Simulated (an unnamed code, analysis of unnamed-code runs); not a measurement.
# Al2ZnS4 (Fd-3m):Zn_i (+1), core-level shifts

Aim: core-level binding energies of the atoms next to Zn_i in Al2ZnS4 (Fd-3m), against far atoms. Model: a cell of 56 host atoms with 1 Zn put in, relaxed beforehand.

Main program and level: unnamed code; plane-wave PAW DFT, PBEsol; single point of a charged defect supercell with a full core hole on one atom; PAW set soft_1.

## (1) Starting point

The cell holds 57 atoms: 16 Al, 9 Zn and 32 S. Cell: a = 9.974 Å, b = 9.974 Å, c = 9.974 Å, α = 90.0°, β = 90.0°, γ = 90.0°. It derives from Al2ZnS4 (space group Fd-3m). Nearest the centre at fractional (0.413, 0.125, 0.337): Zn57 at 0.52 Å, S47 at 2.21 Å, S25 at 2.21 Å, Zn17 at 2.50 Å, Zn23 at 2.51 Å, S33 at 2.61 Å, S30 at 2.62 Å, S37 at 2.96 Å. The cell carries charge +1.

The cell's shortest repeat is 10.0 Å.

## (2) A core hole on one atom

The cell is charged (+1), so each hole is a run of its own, at one more unit of charge.

The input, core.qp1_M1.Zn_a/input.yaml:

```yaml
crystal:
  lattice:
    - [9.97351626, 0.0, 0.0]
    - [0.0, 9.97351626, 0.0]
    - [0.0, 0.0, 9.97351626]
  atoms:
    - { symbol: Al, position: [0.37603658113, 0.37766252575, 0.62676547528] }
    - { symbol: Al, position: [0.37603732932, 0.87171819504, 0.12082199774] }
    - { symbol: Al, position: [0.86993603027, 0.37682754888, 0.12166823329] }
    - { symbol: Al, position: [0.88215848722, 0.87255319436, 0.62594517157] }
    - { symbol: Al, position: [0.37605480999, 0.1246903006, 0.87373750815] }
    - { symbol: Al, position: [0.37606331162, 0.62468081551, 0.37379308312] }
    - { symbol: Al, position: [0.87612004499, 0.12467769714, 0.37379956455] }
    - { symbol: Al, position: [0.87604624976, 0.62468204859, 0.87380665216] }
    - { symbol: Al, position: [0.12308421692, 0.12468149105, 0.62677129602] }
    - { symbol: Al, position: [0.12390180739, 0.63079265386, 0.12167665264] }
    - { symbol: Al, position: [0.62902564578, 0.12468283702, 0.12082913234] }
    - { symbol: Al, position: [0.62817822422, 0.61857125931, 0.62595296744] }
    - { symbol: Al, position: [0.12391083087, 0.37681250337, 0.86769901452] }
    - { symbol: Al, position: [0.12309110007, 0.8717018174, 0.3738188639] }
    - { symbol: Al, position: [0.62903470463, 0.37764603754, 0.37382031565] }
    - { symbol: Al, position: [0.62818570987, 0.87253690452, 0.879919654] }
    - { symbol: Zn, position: [0.23420258719, 0.26642826312, 0.23215819429] }
    - { symbol: Zn_a, position: [0.25267750477, 0.74843840044, 0.75004804411] }
    - { symbol: Zn, position: [0.75228598133, 0.24804639026, 0.75003730109] }
    - { symbol: Zn, position: [0.75227716844, 0.74845947674, 0.25044826825] }
    - { symbol: Zn, position: [-0.00018145145, 0.00131571384, -0.00242988657] }
    - { symbol: Zn, position: [-0.00019216107, 0.50092715759, 0.49717806584] }
    - { symbol: Zn, position: [0.51769797605, -0.01706536299, 0.5156530182] }
    - { symbol: Zn, position: [0.49940759221, 0.50090682783, -0.00241853173] }
    - { symbol: S, position: [0.3827597022, 0.11796395392, 0.11740083959] }
    - { symbol: S, position: [0.38620229475, 0.61565247229, 0.61490210864] }
    - { symbol: S, position: [0.88508657594, 0.1145271853, 0.61490816835] }
    - { symbol: S, position: [0.88338435277, 0.61734321885, 0.11437983851] }
    - { symbol: S, position: [0.36588962649, 0.3657908434, 0.86476663203] }
    - { symbol: S, position: [0.36930686259, 0.86829875132, 0.36707493028] }
    - { symbol: S, position: [0.86702384012, 0.36577923763, 0.36365072359] }
    - { symbol: S, position: [0.86869898341, 0.86525268981, 0.86646400698] }
    - { symbol: S, position: [0.38278071406, 0.38106778531, 0.38054898854] }
    - { symbol: S, position: [0.38620384449, 0.88358709419, 0.88283225876] }
    - { symbol: S, position: [0.88339081409, 0.3841125407, 0.88115511842] }
    - { symbol: S, position: [0.88508984077, 0.88357565605, 0.38396570942] }
    - { symbol: S, position: [0.36928760696, 0.13144037724, 0.63017431868] }
    - { symbol: S, position: [0.36588815538, 0.63371875405, 0.13269935925] }
    - { symbol: S, position: [0.86702006413, 0.13484027211, 0.13270454871] }
    - { symbol: S, position: [0.86869296753, 0.63203511318, 0.6332401439] }
    - { symbol: S, position: [0.136519397, 0.36420786272, 0.62978107528] }
    - { symbol: S, position: [0.1365269065, 0.86871129778, 0.13429142661] }
    - { symbol: S, position: [0.63201510498, 0.36419303745, 0.13429976955] }
    - { symbol: S, position: [0.64397690567, 0.85674874301, 0.64174449932] }
    - { symbol: S, position: [0.13494674732, 0.13483867789, 0.86476904802] }
    - { symbol: S, position: [0.13495367055, 0.63371098643, 0.3636519653] }
    - { symbol: S, position: [0.63245384448, 0.13139926381, 0.36709697278] }
    - { symbol: S, position: [0.63547331306, 0.63202219735, 0.86647114572] }
    - { symbol: S, position: [0.10811079636, 0.39261426588, 0.10587861641] }
    - { symbol: S, position: [0.12007544955, 0.88515553461, 0.613336695] }
    - { symbol: S, position: [0.61556384253, 0.38065230772, 0.61332960902] }
    - { symbol: S, position: [0.61555816766, 0.88517106918, 0.11784024517] }
    - { symbol: S, position: [0.11968324923, 0.11792297188, 0.38057031556] }
    - { symbol: S, position: [0.1166145421, 0.61732954685, 0.88116181363] }
    - { symbol: S, position: [0.61715133406, 0.11452436259, 0.8828361172] }
    - { symbol: S, position: [0.61715726899, 0.61564494113, 0.38396651314] }
    - { symbol: Zn, position: [0.37631833079, 0.12468622627, 0.37354216477] }
total_charge: 2
basis:
  ecutwfc: 420
  xc_grid: 2
hamiltonian:
  xc: pbesol
  pseudopotentials:
    kind: paw
    core_hole: { Zn_a: "2p" }
    paw: { folder: soft_1 }
    xc_functional: pbe
kpoints:
  mp_grid: { grid: [1, 1, 1] }
magnetization:
  spin_polarized: true
  initial_magnetization: 1
  spin_locking: { lock_magnetization: hard }
scf:
  occupations: { method: fermi_dirac, width: 0.01 }
  max_iter: 80
output: {}
```

Started as:

```console
> dft run input.yaml --threads 4 --pin off --max-ram 7536MiB --backend cpu --events-out ev --progress --plain --runs-dir out
```

Numbers of over 12 decimals in the logs are rounded to 6 here.

The log of the run:

```text
[... repeated set-up lines and file paths are left out, and long positions are rounded to six places ...]
Engine: dft, aarch64-unknown-linux-gnu
Pseudopotentials: kind: paw
Pseudopotential: Al, paw, valence charge 3, recommended cutoff 420 eV (normal), soft_1/Al.paw
Pseudopotential: Zn, paw, valence charge 12, recommended cutoff 420 eV (normal), soft_1/Zn.paw
Pseudopotential: Zn_a, paw, valence charge 13, recommended cutoff 420 eV (normal), soft_1/Zn.paw, 2p core hole on 1 atom (core spin parallel to the valence's): core energy change +1341.911691 eV an atom, in the total energy; scattering error 0.022 eV; [...]
Pseudopotential: S, paw, valence charge 6, recommended cutoff 420 eV (normal), soft_1/S.paw
Several datasets of one element share the cell: Zn, Zn_a
Functional definition: PBEsol
  exchange = pbesol_x
  correlation = pbesol_c
Crystal: 57 atoms, lattice volume = 992.076 Å³
Basis set: ecut = 420 eV, 19381 PW (Γ), exchange–correlation on 144×144×144 points (8 copies of the dense FFT grid, shifted against one another)
Bands: 231, of which v1, the nominal top of the filled ones, is band 174 counted from 1 (173 counted from 0)
Symmetry: 1 space group operations
Space group: P1 (ITA 1), of the structure as read, at distance tolerance 1.0e-4 Å
Magnetic group: BNS 1.1 (UNI 1), of the structure as read, at distance tolerance 1.0e-4 Å
k-points: 1
Non-local potential: Al, projectors of the file, l = 0: 2, l = 1: 2, l = 2: 1
Non-local potential: Zn, projectors of the file, l = 0: 2, l = 1: 2, l = 2: 3, l = 3: 1
Non-local potential: Zn_a, projectors of the file, l = 0: 2, l = 1: 2, l = 2: 3, l = 3: 1
Non-local potential: S, projectors of the file, l = 0: 2, l = 1: 2, l = 2: 1
PAW form: soft (Blöchl's): semilocal exchange-correlation on the pseudo side does not see the compensation charge
PAW frozen core: Al, regenerated for the run's functional, and the local potential with it (the file was generated under x = pbe(κ = 0.804, μ = 0.219515), c = pbe(β = 0.066725))
PAW frozen core: Zn, regenerated for the run's functional, and the local potential with it (the file was generated under x = pbe(κ = 0.804, μ = 0.219515), c = pbe(β = 0.066725))
PAW frozen core: Zn_a, regenerated for the run's functional, and the local potential with it (the file was generated under x = pbe(κ = 0.804, μ = 0.219515), c = pbe(β = 0.066725))
PAW frozen core: S, regenerated for the run's functional, and the local potential with it (the file was generated under x = pbe(κ = 0.804, μ = 0.219515), c = pbe(β = 0.066725))
PAW one-centre angular grid: Al, 110 points (default); XC on 64 Gauss nodes
PAW one-centre angular grid: Zn, 590 points (default); XC on 64 Gauss nodes
PAW one-centre angular grid: Zn_a, 590 points (default); XC on its mesh's 2673 points in the sphere
PAW one-centre angular grid: S, 110 points (default); XC on 64 Gauss nodes
Initial density: superposition of atomic densities (chi_scale 0.1, normalization cell, long waves kept (reshape's long-wave potential 0.21 eV rms))
Starting moments: Σ|m| = 1 μB on 57 of 57 sites
Initial wavefunctions: pseudopotential atomic-orbital guess
Functional: x = pbesol(κ = 0.804, μ = 0.123457), c = pbesol(β = 0.046)
SCF iter   1: F=—  HF=-65292.705769 eV  |F-HF|=—  |Δ(HF+E_count)|=         —  Δρ=3.13e-2 (↑3.05e-2 ↓3.13e-2)  dr2=2.92e1  dr2_m=1.83e-2  M=1.000 μB ∫|m|=1.018 μB  β_m=0.30  ethr=3.10e-3  ⟨swp⟩=9.0  Hψ=2669  notcnv=0  defer=78
preconditioner: auto → Resta (q_TF=auto, 2.290 Å⁻¹)  ε∞=4.5  [insulator: Δε(μ)=0.556 eV  Ē_g=11.704 eV  σ=0.010 eV  W_gap=1.00  n_scr=202 (ndim 8)  ℏωp=22.0 eV  f_vac=0.000  D(μ)=0.00/eV (n_scr^D=0)  ε∞_Penn≈4.5]
spin=Collinear: Resta preconditioning applied to the charge; magnetization (m = ρ↑ − ρ↓) channel mixes plain (no charge-response kernel on spin).
SCF iter   2: F=—  HF=-65286.550005 eV  |F-HF|=—  |Δ(HF+E_count)|=    6.16e0  Δρ=1.69e-2 (↑1.64e-2 ↓1.69e-2)  dr2=9.92e0  dr2_m=8.05e-3  M=1.000 μB ∫|m|=1.028 μB  β_m=0.46  ethr=3.10e-3  ⟨swp⟩=3.0  Hψ=894  notcnv=0  defer=104
SCF iter   3: F=—  HF=-65283.633339 eV  |F-HF|=—  |Δ(HF+E_count)|=    2.92e0  Δρ=6.06e-3 (↑5.88e-3 ↓6.06e-3)  dr2=1.25e0  dr2_m=1.29e-3  M=1.000 μB ∫|m|=1.068 μB  β_m=0.54  ethr=2.86e-3  ⟨swp⟩=2.5  Hψ=710  notcnv=0  defer=104
SCF iter   4: F=—  HF=-65283.463775 eV  |F-HF|=—  |Δ(HF+E_count)|=   1.70e-1  Δρ=2.61e-3 (↑2.61e-3 ↓2.59e-3)  dr2=1.58e-1  dr2_m=1.80e-4  M=1.000 μB ∫|m|=1.105 μB  β_m=0.77  ethr=3.59e-4  ⟨swp⟩=3.0  Hψ=895  notcnv=0  defer=105
SCF iter   5: F=—  HF=-65283.499490 eV  |F-HF|=—  |Δ(HF+E_count)|=   3.57e-2  Δρ=7.94e-4 (↑7.69e-4 ↓7.94e-4)  dr2=1.48e-2  dr2_m=5.51e-6  M=1.000 μB ∫|m|=1.119 μB  β_m=0.68  ethr=4.57e-5  ⟨swp⟩=3.0  Hψ=716  notcnv=0  defer=105
SCF iter   6: F=—  HF=-65283.492194 eV  |F-HF|=—  |Δ(HF+E_count)|=   7.30e-3  Δρ=2.55e-4 (↑2.55e-4 ↓2.53e-4)  dr2=1.73e-3  dr2_m=8.87e-7  M=1.000 μB ∫|m|=1.120 μB  β_m=0.65  ethr=4.27e-6  ⟨swp⟩=3.0  Hψ=716  notcnv=0  defer=105
SCF iter   7: F=—  HF=-65283.492680 eV  |F-HF|=—  |Δ(HF+E_count)|=   4.86e-4  Δρ=1.22e-4 (↑1.20e-4 ↓1.22e-4)  dr2=5.50e-4  dr2_m=1.80e-7  M=1.000 μB ∫|m|=1.121 μB  β_m=0.82  ethr=4.98e-7  ⟨swp⟩=2.0  Hψ=707  notcnv=0  defer=105
SCF iter   8: F=—  HF=-65283.493339 eV  |F-HF|=—  |Δ(HF+E_count)|=   6.59e-4  Δρ=1.26e-4 (↑1.26e-4 ↓1.25e-4)  dr2=3.43e-4  dr2_m=5.06e-8  M=1.000 μB ∫|m|=1.121 μB  β_m=0.63  ethr=1.59e-7  ⟨swp⟩=2.0  Hψ=705  notcnv=0  defer=105
SCF iter   9: F=—  HF=-65283.493195 eV  |F-HF|=—  |Δ(HF+E_count)|=   1.44e-4  Δρ=2.01e-5 (↑1.99e-5 ↓2.01e-5)  dr2=1.20e-5  dr2_m=6.47e-9  M=1.000 μB ∫|m|=1.121 μB  β_m=0.82  ethr=9.90e-8  ⟨swp⟩=2.0  Hψ=697  notcnv=0  defer=105
SCF iter  10: F=—  HF=-65283.493815 eV  |F-HF|=—  |Δ(HF+E_count)|=   6.20e-4  Δρ=1.43e-5 (↑1.41e-5 ↓1.43e-5)  dr2=4.47e-6  dr2_m=7.45e-10  M=1.000 μB ∫|m|=1.121 μB  β_m=0.85  ethr=3.46e-9  ⟨swp⟩=2.0  Hψ=824  notcnv=0  defer=105
SCF iter  11: F=—  HF=-65283.493815 eV  |F-HF|=—  |Δ(HF+E_count)|=   5.21e-7  Δρ=3.65e-6 (↑3.63e-6 ↓3.65e-6)  dr2=3.67e-7  dr2_m=3.17e-10  M=1.000 μB ∫|m|=1.121 μB  β_m=0.77  ethr=1.29e-9  ⟨swp⟩=2.0  Hψ=630  notcnv=0  defer=105
SCF iter  12: F=—  HF=-65283.493815 eV  |F-HF|=—  |Δ(HF+E_count)|=   1.12e-8  Δρ=2.18e-6 (↑2.16e-6 ↓2.18e-6)  dr2=1.02e-7  dr2_m=2.15e-11  M=1.000 μB ∫|m|=1.121 μB  β_m=0.65  ethr=2.88e-11  ⟨swp⟩=4.0  Hψ=1140  notcnv=0
SCF iter  13: F=-65283.493815 eV  HF=-65283.493815 eV  |F-HF|=9.78e-9  |Δ(HF+E_count)|=   2.25e-8  Δρ=5.13e-7 (↑5.13e-7 ↓5.06e-7)  dr2=1.06e-8  dr2_m=1.31e-11  M=1.000 μB ∫|m|=1.121 μB  ethr=2.88e-11  ⟨swp⟩=3.0  Hψ=873  notcnv=0
SCF 1 converged in 13 iterations: F = -65283.493815 eV  dr2 = 1.06e-8
  greatest PAW one-centre occupation: 0.996 electrons in one spin orbital (limit 2), on the Zn atom at site 17 (counted from 0), in its partial waves of l = 2
SCF converged after 13 iterations
Stability checked in part: among states of this total moment the steps that led to this state did not find it unstable. No probe was made; neither looks for a lower state of another moment (fixed_total_moment; see scf.lower_state_search)
Magnetization: 1.0000 μB (174.0000 up, 173.0000 down)
Absolute magnetization: 1.1551 μB (∫|ρ↑−ρ↓|, with the PAW one-centre terms)
Spin contamination: 0.0011 ħ² per cell (⟨S²⟩ above its minimum at these occupations)
Per-site moments (μB) at R_I (Å): [(0.00118278, 0.981216), (0.00118741, 0.981216), (0.000987209, 0.981580), [... 54 left out ...]
Free energy (F): -65283.493815 eV
Harris-Foulkes:  -65283.493815 eV  (|F-HF|=9.78e-9)
Internal energy: -65283.493815 eV  (E = F + TS)
E sigma→0 (E₀):  -65283.493815 eV
Fermi energy:    8.035522 (↑ 8.214003, ↓ 7.293409) eV
--- Per-component energies (eV) ---
  E_band       = 290.167964
  E_kinetic    = 5114.142613
  E_local      = -25266.312553  (includes V_loc(G=0)·N_el)
  E_nonlocal   = 8614.537618
  E_hartree    = 9758.703673
  E_xc         = -4131.057309
  E_vxc        = -3601.615552  (∫ρ·V_xc dr)
  E_paw        = -42890.209069  (= ΣΔE_a)
  E_vpaw       = -4087.993381  (= ΣTr[D̂ρ^β])
  E_aug_tail   = -0.002235  (compensation charges beyond the density's cutoff)
  E_ewald      = -17833.875696
  E_core_change = 1350.579143  (= ΣΔE_core)
  E_smearing   = -0.000000  (= −TS)
  E_closure    = -0.000000  (closes the sum)
  E_deformation_potential = 27.382006  (in the stress; not in F)
  Σ components = -65283.493815   (vs F -65283.493815, Δ=0.00e0)
```

Run time: 17 s. Hardware: 4 threads of Arm Neoverse V1, shared host; peak memory 1.6 GiB; 64 s of CPU time.

In the SCF lines HF is the Harris–Foulkes energy and dr2 the Hartree energy of the density residual, in eV; the loop may stop once dr2 is under the threshold and the program's other checks hold. Hψ counts applications of the Hamiltonian.

## (3) The other atoms

The same input with the label on another atom. Differences of total energies between atoms of one element are shifts of the binding energy; the hole's own image term cancels, but its interaction with the images of the charged defect depends on where it sits, and is left in.

```csv
atom,shell,distance (Å),shift from the farthest atom (eV),time
S47,2p,2.21,+0.26,15 s
S33,2p,2.61,+0.26,15 s
S37,2p,2.96,+0.26,15 s
S40,2p,7.32,+0.00,14 s
Zn57,2p,0.52,+0.21,15 s
Zn17,2p,2.50,+0.43,17 s
Zn18,2p,5.80,+0.00,17 s
```

## (4) Outcome

| Property | Result |
| --- | --- |
| shift of Zn 2p on Zn17, 2.5 Å from the centre | +0.43 eV |
| shift of S 2p on S47, 2.2 Å from the centre | +0.26 eV |
| shift of S 2p on S33, 2.6 Å from the centre | +0.26 eV |
| shift of S 2p on S37, 3.0 Å from the centre | +0.26 eV |

The largest shift is +0.43 eV, on Zn17: the images of the charged defect can move it by tenths of an eV, so its size isn't settled. Total-energy differences hold the final-state screening. The far atom is only some ångströms off, so it stands for the bulk roughly; holes see their images. Keep in mind: sampling at the zone centre alone can move energies of charged and open-shell states by tenths of an eV or more in cells of this size; PBEsol makes the gap too small and tends to spread out bound carriers.

[Logs are printed without paths, hosts, clocks, repeated set-up lines and the standing remarks that a program may print on its own settings, such as how far it seeks lower states.]

[Hosts, paths, dates, database ids (printed as entryN), source tags and the programs' standing remarks are cut or masked in the printed files.]

[For some hosts the program warned that the k-mesh of the response run may be too coarse for force constants and the static dielectric constant; such warnings are not shown here.]
